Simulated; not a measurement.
# Screening in BaTiO3 (Barioperovskite)

How strongly does BaTiO3 (Barioperovskite) screen? Routes: perturbation theory, a sum over states and the RPA step of G0W0.

Program: an electronic-structure code. Level of theory: linear response on LDA, plane waves, PAW. Results are calculated unless marked as measured.

**1. The starting structure**

The structure is orthorhombic, space group Amm2 (No. 38). Conventional cell: a = 3.986 Å, b = 5.674 Å, c = 5.690 Å, α = 90.00°, β = 90.00°, γ = 90.00°. Ba has 12 O at 2.77 to 2.92 Å nearest. Ti has 6 O at 1.93 to 2.09 Å nearest. Nearest to O lie 2 Ti at 2.00 Å and 4 Ba at 2.77 to 2.92 Å. Nearest to O lie 2 Ti at 1.93 to 2.09 Å and 4 Ba at 2.81 to 2.84 Å. Farther neighbours and most contacts between anions are not listed.

As a file:

```cif
data_structure
_symmetry_space_group_name_H-M 'Amm2'
_symmetry_Int_Tables_number 38
_cell_length_a 3.9855
_cell_length_b 5.6738
_cell_length_c 5.6903
_cell_angle_alpha 90.000
_cell_angle_beta 90.000
_cell_angle_gamma 90.000
_cell_volume 128.67
loop_
_atom_site_label
_atom_site_type_symbol
_atom_site_symmetry_multiplicity
_atom_site_Wyckoff_symbol
_atom_site_fract_x
_atom_site_fract_y
_atom_site_fract_z
_atom_site_occupancy
Ba1 Ba 2 a 0.00000 0.00000 0.00000 1
Ti1 Ti 2 b 0.50000 0.50000 0.01240 1
O1 O 2 a 0.00000 0.50000 0.98740 1
O2 O 4 e 0.50000 0.25670 0.24854 1
```

The cell and positions come from the Crystallography Open Database and are kept as given unless a step says otherwise. Spin-orbit coupling is left out unless a step names it. The default PAW set here is soft_2. Its files were made with PBE.

**2. Response to a homogeneous field**

ε∞ sets how strongly the crystal screens. Perturbation theory gives it with local fields and without a sum over empty bands.

This step: dielectric response by perturbation theory, LDA, plane waves, PAW.

input.yaml

```yaml
crystal:
  lattice:
    - [3.9855, 0.0, 0.0]
    - [0.0, 2.8369, 2.84515]
    - [0.0, -2.8369, 2.84515]
  atoms:
    - { symbol: Ba, position: [0.0, 0.0, 0.0] }
    - { symbol: Ti, position: [0.5, 0.5124, 0.5124] }
    - { symbol: O, position: [0.0, 0.4874, 0.4874] }
    - { symbol: O, position: [0.5, 0.50524, 0.99184] }
    - { symbol: O, position: [0.5, 0.99184, 0.50524] }
kpoints:
  mp_grid: { grid: [6, 6, 6] }
hamiltonian:
  xc: lda
scf:
  occupations: { method: fixed }
dielectric: {}
```

The run is started by

```
$ dft run input.yaml --threads 3 --pin off --max-ram 92160MiB --backend cuda --events-out ev --progress --plain --runs-dir out --devices 1 --max-vram 13GiB
```

Numbers of over 12 decimals in the logs are rounded to 6 here.

Output:

```text
GPUs: using 1 of 1 available (devices: 1).
Engine: dft, x86_64-unknown-linux-gnu
Pseudopotentials: kind: paw
Pseudopotential: Ba, paw, valence charge 10, recommended cutoff 420 eV (normal), Ba.paw
Pseudopotential: Ti, paw, valence charge 12, recommended cutoff 420 eV (normal), Ti.paw
Pseudopotential: O, paw, valence charge 6, recommended cutoff 420 eV (normal), O.paw
Functional definition: SPW92
  exchange = slater_x
  correlation = pw_c
device memory: the entry about to start is reckoned to put 2.3 GiB on a device that reports 43.9 GiB free (of which the cap on the GPU budget leaves the run 13.0 GiB)
GPU FFT provider: cuFFT
GPU libraries: cuBLAS 13.8.2, cuFFT 12.4.0, cuSOLVER 12.3.4
Crystal: 5 atoms, lattice volume = 64.337 Å³
Basis set: ecut = 420 eV, 1249 PW (Γ), exchange–correlation on 54×54×54 points (8 copies of the dense FFT grid, shifted against one another)
Bands: 25, of which v1, the nominal top of the filled ones, is band 20 counted from 1 (19 counted from 0)
Symmetry: 4 space group operations
k-points: 112 of 216 (irreducible under 1 space group operation, time reversal used)
Non-local potential: Ba, projectors of the file, l = 0: 3, l = 1: 2, l = 2: 2, l = 3: 2
Non-local potential: Ti, projectors of the file, l = 0: 3, l = 1: 2, l = 2: 3, l = 3: 1
Non-local potential: O, projectors of the file, l = 0: 2, l = 1: 2, l = 2: 1
PAW form: soft (Blöchl's): semilocal exchange-correlation on the pseudo side does not see the compensation charge
PAW frozen core: Ba, regenerated for the run's functional, and the local potential with it (the file was generated under x = pbe(κ = 0.804, μ = 0.219515), c = pbe(β = 0.066725))
PAW frozen core: Ti, regenerated for the run's functional, and the local potential with it (the file was generated under x = pbe(κ = 0.804, μ = 0.219515), c = pbe(β = 0.066725))
PAW frozen core: O, regenerated for the run's functional, and the local potential with it (the file was generated under x = pbe(κ = 0.804, μ = 0.219515), c = pbe(β = 0.066725))
PAW one-centre angular grid: Ba, 194 points (default); XC on 64 Gauss nodes
PAW one-centre angular grid: Ti, 590 points (default); XC on 64 Gauss nodes
PAW one-centre angular grid: O, 110 points (default); XC on 64 Gauss nodes
Initial density: superposition of atomic densities (neutral atoms: chi_scale 0, normalization atom), corrected by the library's trained network
Initial wavefunctions: pseudopotential atomic-orbital guess
GPU buffer pool allocated for 19683 grid points (all kernels)
GPU transforms: local potential and band sums: pruned to the plane-wave sphere, on 27×27×27
Functional: x = slater, c = lda
SCF iter   1: F=—  HF=-9904.445643 eV  |F-HF|=—  |Δ(HF+E_count)|=         —  Δρ=1.93e-2  dr2=2.36e-1  ethr=1.77e-3  ⟨swp⟩=4.4  Hψ=11928  notcnv=0  defer=198
preconditioner: auto → Resta (q_TF=auto, 2.521 Å⁻¹)  ε∞=6.0  [insulator: Δε(μ)=1.571 eV  Ē_g=11.721 eV  n_scr=18 (ndim 8)  ℏωp=26.2 eV  f_vac=0.000  ε∞_Penn≈6.0]
SCF iter   2: F=—  HF=-9904.412919 eV  |F-HF|=—  |Δ(HF+E_count)|=   3.27e-2  Δρ=1.15e-2  dr2=7.41e-2  ethr=5.89e-4  ⟨swp⟩=2.0  Hψ=5040  notcnv=0  defer=228
SCF iter   3: F=—  HF=-9904.399639 eV  |F-HF|=—  |Δ(HF+E_count)|=   1.33e-2  Δρ=2.90e-3  dr2=3.68e-3  ethr=1.85e-4  ⟨swp⟩=2.5  Hψ=4094  notcnv=0  defer=259
SCF iter   4: F=—  HF=-9904.398767 eV  |F-HF|=—  |Δ(HF+E_count)|=   8.72e-4  Δρ=7.62e-4  dr2=2.60e-4  ethr=9.19e-6  ⟨swp⟩=2.4  Hψ=5200  notcnv=0  defer=328
SCF iter   5: F=—  HF=-9904.398602 eV  |F-HF|=—  |Δ(HF+E_count)|=   1.65e-4  Δρ=2.02e-4  dr2=2.73e-5  ethr=6.50e-7  ⟨swp⟩=2.0  Hψ=4059  notcnv=0  defer=334
SCF iter   6: F=—  HF=-9904.398598 eV  |F-HF|=—  |Δ(HF+E_count)|=   3.89e-6  Δρ=8.97e-5  dr2=4.38e-6  ethr=6.82e-8  ⟨swp⟩=2.0  Hψ=4596  notcnv=0  defer=112
SCF iter   7: F=—  HF=-9904.398707 eV  |F-HF|=—  |Δ(HF+E_count)|=   1.09e-4  Δρ=4.94e-5  dr2=1.69e-6  ethr=1.10e-8  ⟨swp⟩=2.2  Hψ=4498  notcnv=0  defer=112
SCF iter   8: F=—  HF=-9904.398707 eV  |F-HF|=—  |Δ(HF+E_count)|=   3.04e-7  Δρ=8.11e-6  dr2=3.89e-8  ethr=4.23e-9  ⟨swp⟩=2.1  Hψ=3415  notcnv=0  defer=112
SCF iter   9: F=—  HF=-9904.398707 eV  |F-HF|=—  |Δ(HF+E_count)|=   2.24e-9  Δρ=1.12e-6  dr2=8.97e-10  ethr=9.74e-11  ⟨swp⟩=2.0  Hψ=4358  notcnv=0  defer=112
SCF iter  10: F=-9904.398707 eV  HF=-9904.398707 eV  |F-HF|=2.00e-11  |Δ(HF+E_count)|=  5.09e-11  Δρ=2.40e-7  dr2=3.45e-11  ethr=1.00e-12  ⟨swp⟩=8.8  Hψ=11968  notcnv=0
SCF 1 converged in 10 iterations: F = -9904.398707 eV  dr2 = 3.45e-11
  greatest PAW one-centre occupation: 0.999 electrons in one spin orbital (limit 2), on the Ti atom at site 1 (counted from 0), in its partial waves of l = 0
the response reads at least the filled bands of the reference SCF and the lowest empty band at each k-point, and that SCF's band table does not vouch for those bands. The notice of the band table in this run's record says why
device memory: the entry about to start is reckoned to put 0.3 GiB on a device that reports 44.5 GiB free (of which the cap on the GPU budget leaves the run 12.9 GiB)
NSCF: frozen V_eff on 1 k-points
device memory: the entry about to start is reckoned to put 0.3 GiB on a device that reports 44.6 GiB free (of which the cap on the GPU budget leaves the run 12.9 GiB)
NSCF: frozen V_eff on 1 k-points
device memory: the entry about to start is reckoned to put 0.1 GiB (of the 0.1 GiB reckoned in all, the device holds 0.1 GiB already) on a device that reports 48.3 GiB free (of which the cap on the GPU budget leaves the run 12.9 GiB)
device memory: the entry about to start is reckoned to put 1.3 GiB (of the 1.4 GiB reckoned in all, the device holds 0.1 GiB already) on a device that reports 57.1 GiB free (of which the cap on the GPU budget leaves the run 12.9 GiB)
DFPT response loops at Γ: preconditioner auto → none (the input reference at scf.mixing.eps_inf says where Resta's filter doesn't serve); β = 0.50; Broyden in place of MSR1
── the response to a field inside a basis, on 8×8×8 k-points: an SCF that follows is theirs, and a resumed run solves both again ──
device memory: the entry about to start is reckoned to put 0.3 GiB on a device that reports 51.2 GiB free (of which the cap on the GPU budget leaves the run 12.9 GiB)
GPU FFT provider: cuFFT
GPU libraries: cuBLAS 13.8.2, cuFFT 12.4.0, cuSOLVER 12.3.4
Bands: 21, of which v1, the nominal top of the filled ones, is band 20 counted from 1 (19 counted from 0)
k-points: 80 of 512 (time reversal used)
Initial density: handed on by an earlier stage of this run
Initial wavefunctions: pseudopotential atomic-orbital guess (no wavefunctions were taken with the density)
GPU buffer pool allocated for 19683 grid points (all kernels)
GPU transforms: band sums: pruned to the plane-wave sphere, on 27×27×27
Eigensolver: Dense (80 Hₖ)
SCF iter   1: F=—  HF=-9904.401007 eV  |F-HF|=—  |Δ(HF+E_count)|=         —  Δρ=6.72e-4  dr2=5.29e-5  ethr=1.00e-1
preconditioner: auto → Resta (q_TF=auto, 2.521 Å⁻¹)  ε∞=7.3  [insulator: Δε(μ)=2.030 eV  Ē_g=10.473 eV  n_scr=18 (ndim 8)  ℏωp=26.2 eV  f_vac=0.000  ε∞_Penn≈7.3]
SCF iter   2: F=—  HF=-9904.400991 eV  |F-HF|=—  |Δ(HF+E_count)|=   1.62e-5  Δρ=3.07e-4  dr2=2.21e-5  ethr=1.32e-7
SCF iter   3: F=—  HF=-9904.400988 eV  |F-HF|=—  |Δ(HF+E_count)|=   2.95e-6  Δρ=1.69e-4  dr2=6.26e-6  ethr=5.53e-8
SCF iter   4: F=—  HF=-9904.400987 eV  |F-HF|=—  |Δ(HF+E_count)|=   1.20e-6  Δρ=2.85e-5  dr2=2.72e-7  ethr=1.57e-8
SCF iter   5: F=-9904.400987 eV  HF=-9904.400987 eV  |F-HF|=1.14e-8  |Δ(HF+E_count)|=   5.94e-8  Δρ=4.97e-6  dr2=1.57e-8  ethr=6.79e-10
SCF 1 converged in 5 iterations: F = -9904.400987 eV  dr2 = 1.57e-8
device memory: the entry about to start is reckoned to put 0.1 GiB (of the 0.1 GiB reckoned in all, the device holds 0.1 GiB already) on a device that reports 50.9 GiB free (of which the cap on the GPU budget leaves the run 12.9 GiB)
device memory: the entry about to start is reckoned to put 1.6 GiB on a device that reports 51.0 GiB free (of which the cap on the GPU budget leaves the run 12.9 GiB)
DFPT response loops at Γ: mixed as the last ones told, above
SCF converged after 10 iterations
Free energy (F): -9904.398707 eV
Harris-Foulkes:  -9904.398707 eV  (|F-HF|=2.00e-11)
Internal energy: -9904.398707 eV  (E = F + TS)
E sigma→0 (E₀):  -9904.398707 eV
Fermi energy:    9.873884 eV
--- Per-component energies (eV) ---
  E_band       = -151.865381
  E_kinetic    = 964.489497
  E_local      = -2107.464033  (includes V_loc(G=0)·N_el)
  E_nonlocal   = 215.995087
  E_hartree    = 816.239774
  E_xc         = -484.726669
  E_vxc        = -541.949454  (∫ρ·V_xc dr)
  E_paw        = -6494.582179  (= ΣΔE_a)
  E_vpaw       = -315.423431  (= ΣTr[D̂ρ^β])
  E_aug_tail   = 0.007514  (compensation charges beyond the density's cutoff)
  E_ewald      = -2815.256928
  E_core_change = 0.899230  (= ΣΔE_core)
  E_smearing   = -0.000000  (= −TS)
  E_closure    = -0.000000  (closes the sum)
  Σ components = -9904.398707   (vs F -9904.398707, Δ=0.00e0)
--- Band table (eV; the first three rows and the last of 112) ---
  k-point 0: bands = [... 16 lower, 8.7470, 9.5542, 9.6641, 9.7100, 11.6994, 11.7627, 11.9265, 13.9824, ... 1 higher]
  k-point 1: bands = [... 16 lower, 8.5896, 9.0924, 9.4158, 9.5392, 11.8207, 12.2277, 12.3012, 14.0171, ... 1 higher]
  k-point 2: bands = [... 16 lower, 8.2375, 8.3343, 9.1860, 9.2777, 11.8942, 13.0399, 13.0825, 14.0166, ... 1 higher]
  k-point 111: bands = [... 16 lower, 7.5371, 9.8249, 9.8637, 9.8739, 14.0570, 14.0985, 14.1101, 16.5347, ... 1 higher]
--- Dielectric response (ions clamped): 3 representative field directions + reference, inside a basis on a mesh of 512 k-points (Σ response iterations 21) ---
  ε∞ (high-frequency dielectric tensor):
        6.643131    -0.000000     0.000000
       -0.000000     6.465226     0.000000
        0.000000     0.000000     6.351575
  Born effective charges Z* (e; rows j = field, columns β = displacement):
    site 0:
         2.74130   -0.00000    0.00000
        -0.00000    2.75338   -0.00000
         0.00000   -0.00000    2.76596
    site 1:
         7.19166   -0.00000    0.00000
        -0.00000    6.92413   -0.00000
         0.00000   -0.00000    6.70264
    site 2:
        -5.72794    0.00000    0.00000
         0.00000   -2.06306   -0.00000
         0.00000   -0.00000   -2.06558
    site 3:
        -2.10250    0.00000   -0.00000
         0.00000   -3.80722    1.72136
        -0.00000    1.62472   -3.70151
    site 4:
        -2.10250    0.00000   -0.00000
         0.00000   -3.80722   -1.72136
        -0.00000   -1.62472   -3.70151
  Z* charge neutrality: 1.851e-3 e pre-enforcement
  solved inside a basis spanned on kpoints, on 8×8×8 k-points, its susceptibility summed on 10×10×10: ε∞ is read to err by 2.2e-2, Z* by 3.5e-2 e (field_mesh: kpoints solves on kpoints); Z* is corrected for what the basis lacks
```

Elapsed: 46 s, on 1 × NVIDIA H100 80GB HBM3 (shared by 6 runs) with 3 threads of AMD EPYC 7R13 (Zen 3), shared host; peak memory 1.8 GiB; 1.7 min of CPU time.

In the SCF lines HF is the Harris–Foulkes energy and dr2 the Hartree energy of the density residual, in eV; the loop may stop once dr2 is under the threshold and the program's other checks hold. Hψ counts applications of the Hamiltonian.

This step gave:

- stated error of ε∞: 0.022

One over ε∞ averages 0.15, under the quarter of exact exchange in PBE0, which by this rule of thumb may open the gap too far.

High-frequency dielectric tensor:

```
6.64 0.00 0.00
0.00 6.47 0.00
0.00 0.00 6.35
```

Born effective charge (e), principal values of the symmetric part by kind of site:

| atom | atoms with these values | low | middle | high | mean |
| --- | --- | --- | --- | --- | --- |
| Ba1 | 1 | 2.74 | 2.75 | 2.77 | 2.75 |
| Ti2 | 1 | 6.70 | 6.92 | 7.19 | 6.94 |
| O3 | 1 | -5.73 | -2.07 | -2.06 | -3.29 |
| O4 | 2 | -5.43 | -2.10 | -2.08 | -3.20 |

In full for Ti2:

```
7.19 0.00 0.00
0.00 6.92 0.00
0.00 0.00 6.70
```

**3. Independent-particle spectrum**

The independent-particle spectrum shows where the oscillator strength lies, before excitons and local fields.

This step: independent-particle optics on LDA, plane waves, PAW.

input.yaml: that of step 2 with these lines changed.

```diff
@@ -17,2 +17,4 @@
   occupations: { method: fixed }
-dielectric: {}
+  n_extra_bands: 44
+output:
+  optics: { e_range: [0, 25], de: 0.1, sigma: 0.2 }
```

Output:

```text
[...]
GPUs: using 1 of 1 available (devices: 1).
[...]
GPU FFT provider: cuFFT
GPU libraries: cuBLAS 13.8.2, cuFFT 12.4.0, cuSOLVER 12.3.4
Crystal: 5 atoms, lattice volume = 64.337 Å³
Basis set: ecut = 420 eV, 1249 PW (Γ)
Bands: 64, of which v1, the nominal top of the filled ones, is band 20 counted from 1 (19 counted from 0)
Symmetry: 4 space group operations
[...]
k-points: 52 of 216 (time reversal used)
[...]
GPU buffer pool allocated for 19683 grid points (all kernels)
[...]
SCF iter   1: F=—  HF=-9904.445552 eV  |F-HF|=—  |Δ(HF+E_count)|=         —  Δρ=1.92e-2  dr2=2.34e-1  ethr=1.77e-3  ⟨swp⟩=4.0  Hψ=12364  notcnv=0  defer=2085
[...]
SCF iter  10: F=-9904.398706 eV  HF=-9904.398706 eV  |F-HF|=5.46e-12  |Δ(HF+E_count)|=  1.73e-10  Δρ=1.29e-7  dr2=9.54e-12  ethr=1.00e-12  ⟨swp⟩=14.5  Hψ=29801  notcnv=0
SCF 1 converged in 10 iterations: F = -9904.398706 eV  dr2 = 9.54e-12
[...]
Optics k sum: 0 of 52 k-points
Optics k sum: 3 of 52 k-points
[...]
Optics k sum: 52 of 52 k-points
[...]
SCF converged after 10 iterations
Free energy (F): -9904.398706 eV
[...]
Internal energy: -9904.398706 eV  (E = F + TS)
E sigma→0 (E₀):  -9904.398706 eV
Fermi energy:    9.873884 eV
[...]
--- Band table (eV; the first three rows and the last of 52) ---
  k-point 0: bands = [... 16 lower, 8.7470, 9.5542, 9.6641, 9.7100, 11.6994, 11.7627, 11.9265, 13.9824, ... 40 higher]
  k-point 1: bands = [... 16 lower, 8.5896, 9.0924, 9.4158, 9.5392, 11.8207, 12.2277, 12.3012, 14.0171, ... 40 higher]
  k-point 2: bands = [... 16 lower, 8.2375, 8.3343, 9.1860, 9.2777, 11.8942, 13.0399, 13.0825, 14.0166, ... 40 higher]
  k-point 51: bands = [... 16 lower, 7.5371, 9.8249, 9.8637, 9.8739, 14.0570, 14.0985, 14.1101, 16.5347, ... 40 higher]
```

Elapsed: 83 s, on 1 × NVIDIA H100 80GB HBM3 (shared by 6 runs) with 3 threads; peak memory 1.7 GiB; 2.9 min of CPU time.

Numbers from this step:

- ε∞ without local fields (xx, yy, zz): 6.880, 6.790, 6.722
- electrons in the f-sum (xx, yy, zz): 27.83, 27.88, 27.86
- bands in the explicit sum (the static value is completed to all bands): 64

The sum gives ε∞ = 6.88, 6.79 and 6.72 without local fields.

Independent particles, no local fields, Gaussian width 0.2 eV. Table of ε₂ by photon energy; read off at these points:

| photon energy (eV) | xx | yy | zz |
| --- | --- | --- | --- |
| 1.50 | 4.3e-5 | 1.1e-5 | 0 |
| 2.00 | 0.203 | 0.171 | 0.0909 |
| 2.50 | 2.39 | 1.91 | 1.57 |
| 3.00 | 4.60 | 3.83 | 3.77 |
| 3.50 | 6.67 | 6.37 | 6.31 |
| 4.00 | 9.50 | 9.27 | 9.08 |
| 4.10 | 9.68 | 9.61 | 9.46 |
| 4.50 | 5.80 | 6.60 | 6.64 |
| 5.00 | 3.79 | 4.07 | 4.14 |
| 5.50 | 2.86 | 3.05 | 3.07 |
| 6.00 | 2.74 | 2.79 | 2.85 |
| 6.50 | 3.65 | 3.94 | 3.98 |
| 6.90 | 4.77 | 4.71 | 4.77 |
| 7.00 | 4.77 | 4.71 | 4.83 |
| 7.50 | 4.16 | 4.18 | 4.28 |
| 8.00 | 4.14 | 4.25 | 4.25 |
| 8.50 | 5.08 | 5.16 | 5.13 |
| 8.80 | 5.40 | 5.33 | 5.35 |
| 9.00 | 4.99 | 5.03 | 5.08 |
| 9.50 | 4.13 | 4.22 | 4.19 |
| 10.00 | 4.75 | 4.66 | 4.52 |
| 10.50 | 4.28 | 4.21 | 4.18 |
| 11.00 | 3.45 | 3.45 | 3.50 |
| 11.50 | 2.98 | 3.00 | 2.99 |
| 12.00 | 2.61 | 2.68 | 2.65 |
| 12.50 | 1.44 | 1.44 | 1.47 |
| 13.00 | 1.18 | 1.19 | 1.19 |
| 13.50 | 1.03 | 1.02 | 1.06 |
| 14.00 | 0.836 | 0.815 | 0.806 |
| 14.50 | 0.425 | 0.416 | 0.427 |
| 15.00 | 0.943 | 0.859 | 0.878 |
| 15.50 | 1.46 | 1.38 | 1.35 |
| 16.00 | 1.28 | 1.20 | 1.21 |
| 16.50 | 1.60 | 1.53 | 1.54 |
| 17.00 | 2.43 | 2.31 | 2.43 |
| 17.50 | 2.94 | 3.06 | 3.07 |
| 18.00 | 4.08 | 4.22 | 4.05 |
| 18.50 | 4.25 | 4.36 | 4.32 |
| 18.90 | 4.88 | 4.85 | 4.94 |
| 19.00 | 4.72 | 4.60 | 4.68 |
| 19.50 | 2.70 | 2.74 | 2.70 |
| 20.00 | 1.84 | 1.82 | 1.83 |
| 20.50 | 1.91 | 1.92 | 1.91 |
| 21.00 | 1.98 | 1.98 | 2.03 |
| 21.50 | 1.60 | 1.57 | 1.62 |
| 22.00 | 1.15 | 1.19 | 1.16 |
| 22.50 | 1.03 | 1.03 | 1.02 |
| 23.00 | 1.02 | 1.01 | 1.00 |
| 23.50 | 0.736 | 0.718 | 0.722 |
| 24.00 | 0.570 | 0.579 | 0.567 |
| 24.50 | 0.539 | 0.542 | 0.522 |
| 25.00 | 0.442 | 0.442 | 0.428 |

(Part 1 of 2 ends here.)

[Paths, hosts, dates, memory and timing lines, banners, echoed tables and standing remarks are left out of the program output.]

[Logs are printed without paths, hosts, clocks, repeated set-up lines and the standing remarks that a program may print on its own settings, such as how far it seeks lower states.]

[Runs of the session that timed out or met a known fault of the program may be left out.]

[Cells called generated may have been cut or substituted from an entry of the Crystallography Open Database or the Materials Project.]

[Hosts, paths, dates, database ids (printed as entryN), source tags and the programs' standing remarks are cut or masked in the printed files.]
